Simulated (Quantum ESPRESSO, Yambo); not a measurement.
**Si3NiP4 (I-42m): G0W0 in Yambo against the screening cutoff**

Aim: move the screening cutoff of a G0W0 run on Si3NiP4 (I-42m) over a wide range.

Main program and level: Yambo 5.3.0; LDA and many-body steps on it, plane waves.

Report form: the programs' logs are mostly left out.

## (1) Starting point

The structure is tetragonal, space group I-42m (No. 121). Conventional cell: a = 5.160 Å, b = 5.160 Å, c = 10.350 Å, α = 90.00°, β = 90.00°, γ = 90.00°. Nearest to Si lie 4 P at 2.24 Å. Nearest to Si lie 4 P at 2.28 Å. Ni has 4 P at 2.16 Å nearest. P has 1 Ni at 2.16 Å and 3 Si at 2.24 to 2.28 Å nearest. Farther neighbours are not listed.

As a file:

```cif
data_structure
_symmetry_space_group_name_H-M 'I-42m'
_symmetry_Int_Tables_number 121
_cell_length_a 5.1598
_cell_length_b 5.1598
_cell_length_c 10.3500
_cell_angle_alpha 90.000
_cell_angle_beta 90.000
_cell_angle_gamma 90.000
_cell_volume 275.55
loop_
_atom_site_label
_atom_site_type_symbol
_atom_site_symmetry_multiplicity
_atom_site_Wyckoff_symbol
_atom_site_fract_x
_atom_site_fract_y
_atom_site_fract_z
_atom_site_occupancy
Si1 Si 2 b 0.50000 0.50000 0.00000 1
Si2 Si 4 d 0.50000 0.00000 0.25000 1
Ni1 Ni 2 a 0.00000 0.00000 0.00000 1
P1 P 8 i 0.74280 0.25720 0.38140 1
```

The cell and positions come from the Crystallography Open Database and are kept as given unless a step says otherwise.

## (2) 1 Ha

This step: Yambo 5.3.0; G0W0 on LDA, plane waves, norm-conserving pseudopotentials.

G0W0 replaces the xc potential by the self-energy, built once from these orbitals. Only a window of levels is corrected, while the sums run over the empty bands that the input names.

gw7.in

```
HF_and_locXC
gw0
dyson
ppa
em1d
rim_cut
RandQpts= 1000000
RandGvec= 1 RL
EXXRLvcs= 90 Ry
VXCRLvcs= 360 Ry
Chimod= "HARTREE"
% BndsRnXp
 1 | 92 |
%
NGsBlkXp= 2 Ry
% LongDrXp
 1 | 1 | 1 |
%
% GbndRnge
 1 | 92 |
%
DysSolver= "n"
ExtendOut
PPAPntXp= 27.21138 eV
% QPkrange
 1 | 1 | 24 | 27 |
 13 | 13 | 24 | 27 |
%
```

On the command line:

```
> OMP_NUM_THREADS=2 mpirun -n 4 yambo -F gw7.in -J gw7 -C gw7 > gw7.log
```

Elapsed: 3.9 min, on 4 MPI ranks of Arm Neoverse V2, shared host; peak memory 7 GiB.

Numbers from this step:

| Item | Value |
| --- | --- |
| G0W0 gap on the points computed | 0.6156 eV |
| starting gap on the mesh | 0.2999 eV |
| k of the valence top | 0, 0, 0 |
| k of the conduction bottom | -0.5, -0.5, -0.5 |
| least direct G0W0 gap on the computed points | 0.6961 eV |
| Z at the valence top | 0.7722 |
| Z at the conduction bottom | 0.7804 |

The gap on the mesh goes from 0.30 eV to 0.62 eV, a correction of +0.32 eV.

## (3) 1.75 Ha

gw8.in, as its differences from gw7.in of step 2:

```diff
@@ -14,3 +14,3 @@
 %
-NGsBlkXp= 2 Ry
+NGsBlkXp= 3.5 Ry
 % LongDrXp
```

On the command line:

```
> OMP_NUM_THREADS=2 mpirun -n 4 yambo -F gw8.in -J gw8 -C gw8 > gw8.log
```

It took 4.1 min on 4 MPI ranks; peak memory 7 GiB.

This step gave:

```yaml
g0w0_gap_on_the_points_computed: 0.5470 eV
starting_gap_on_the_mesh: 0.2999 eV
k_of_the_valence_top: 0, 0, 0
k_of_the_conduction_bottom: -0.5, -0.5, -0.5
least_direct_g0w0_gap_on_the_computed_points: 0.7239 eV
z_at_the_valence_top: 0.7553
z_at_the_conduction_bottom: 0.7859
```

Against the run before, the gap moves by −0.069 eV.

## (4) 3.5 Ha

gw9.in, as its differences from gw8.in of step 3:

```diff
@@ -14,3 +14,3 @@
 %
-NGsBlkXp= 3.5 Ry
+NGsBlkXp= 7 Ry
 % LongDrXp
```

On the command line:

```
> OMP_NUM_THREADS=2 mpirun -n 4 yambo -F gw9.in -J gw9 -C gw9 > gw9.log
```

The job ended after 4.8 min (4 MPI ranks; peak memory 7 GiB).

This step gave:

* G0W0 gap on the points computed: 0.5267 eV
* starting gap on the mesh: 0.2999 eV
* k of the valence top: 0, 0, 0
* k of the conduction bottom: -0.5, -0.5, -0.5
* least direct G0W0 gap on the computed points: 0.7490 eV

Against the run before, the gap moves by −0.020 eV.

## (5) 4.5 Ha

gw10.in, as its differences from gw9.in of step 4:

```diff
@@ -14,3 +14,3 @@
 %
-NGsBlkXp= 7 Ry
+NGsBlkXp= 9 Ry
 % LongDrXp
```

On the command line:

```
> OMP_NUM_THREADS=2 mpirun -n 4 yambo -F gw10.in -J gw10 -C gw10 > gw10.log
```

Run time: 6.6 min. Hardware: 4 MPI ranks; peak memory 7 GiB; 47 min of CPU time.

This step gave:

| Quantity | Value |
| --- | --- |
| G0W0 gap on the points computed | 0.5090 eV |
| starting gap on the mesh | 0.2999 eV |
| k of the valence top | 0, 0, 0 |
| k of the conduction bottom | -0.5, -0.5, -0.5 |
| least direct G0W0 gap on the computed points | 0.7509 eV |

Against the run before, the gap moves by −0.018 eV.

## (6) The runs together

Times are wall times on 4 MPI ranks of Arm Neoverse V2, shared host, good to a factor of about two.

```
    run   mesh  bands  screening cutoff (eV)  DFT gap (eV)  gap on the mesh (eV)  direct (eV)     time
   1 Ha  4×4×4     92                   27.2         0.300                 0.616        0.696  3.9 min
1.75 Ha  4×4×4     92                   47.6         0.300                 0.547        0.724  4.1 min
 3.5 Ha  4×4×4     92                   95.2         0.300                 0.527        0.749  4.8 min
 4.5 Ha  4×4×4     92                  122.5         0.300                 0.509        0.751  6.6 min
```

## (7) What came out

```yaml
1_ha: 0.616 eV
1p75_ha: 0.547 eV
3p5_ha: 0.527 eV
4p5_ha: 0.509 eV
known_limits: not at the basis limit; no spin polarisation; d states lean on the start
```

What this shows: The setting moved: screening cutoff. From 1 Ha to 4.5 Ha the gap moves by −0.11 eV. The last step still moves it by −0.018 eV. Bands and screening cutoff are coupled, so a series along one setting does not show full convergence. Bands and cutoff are finite, so the gap is not at the basis limit. The miss can reach some tenths of an eV and take either sign; the mesh is an error of its own. In the G0W0 runs levels were corrected at 2 k points alone, so a gap called «on the mesh» is the least over those, and an edge elsewhere would be missed. The runs have no spin polarisation. For a closed low-spin shell that is the natural state; where a d or f shell is open it is a constraint, and the gap is then not the crystal's own. With d states at the gap, one-shot GW leans hard on its start.

[Paths, hosts, dates, memory and timing lines, banners, echoed tables and standing remarks are left out of the program output.]

[Logs are printed without paths, hosts, clocks, repeated set-up lines and the standing remarks that a program may print on its own settings, such as how far it seeks lower states.]

[Runs of the session that timed out or met a known fault of the program may be left out.]

[Hosts, paths, dates, database ids (printed as entryN), source tags and the programs' standing remarks are cut or masked in the printed files.]

[This study's Quantum ESPRESSO runs used version 7.5.]
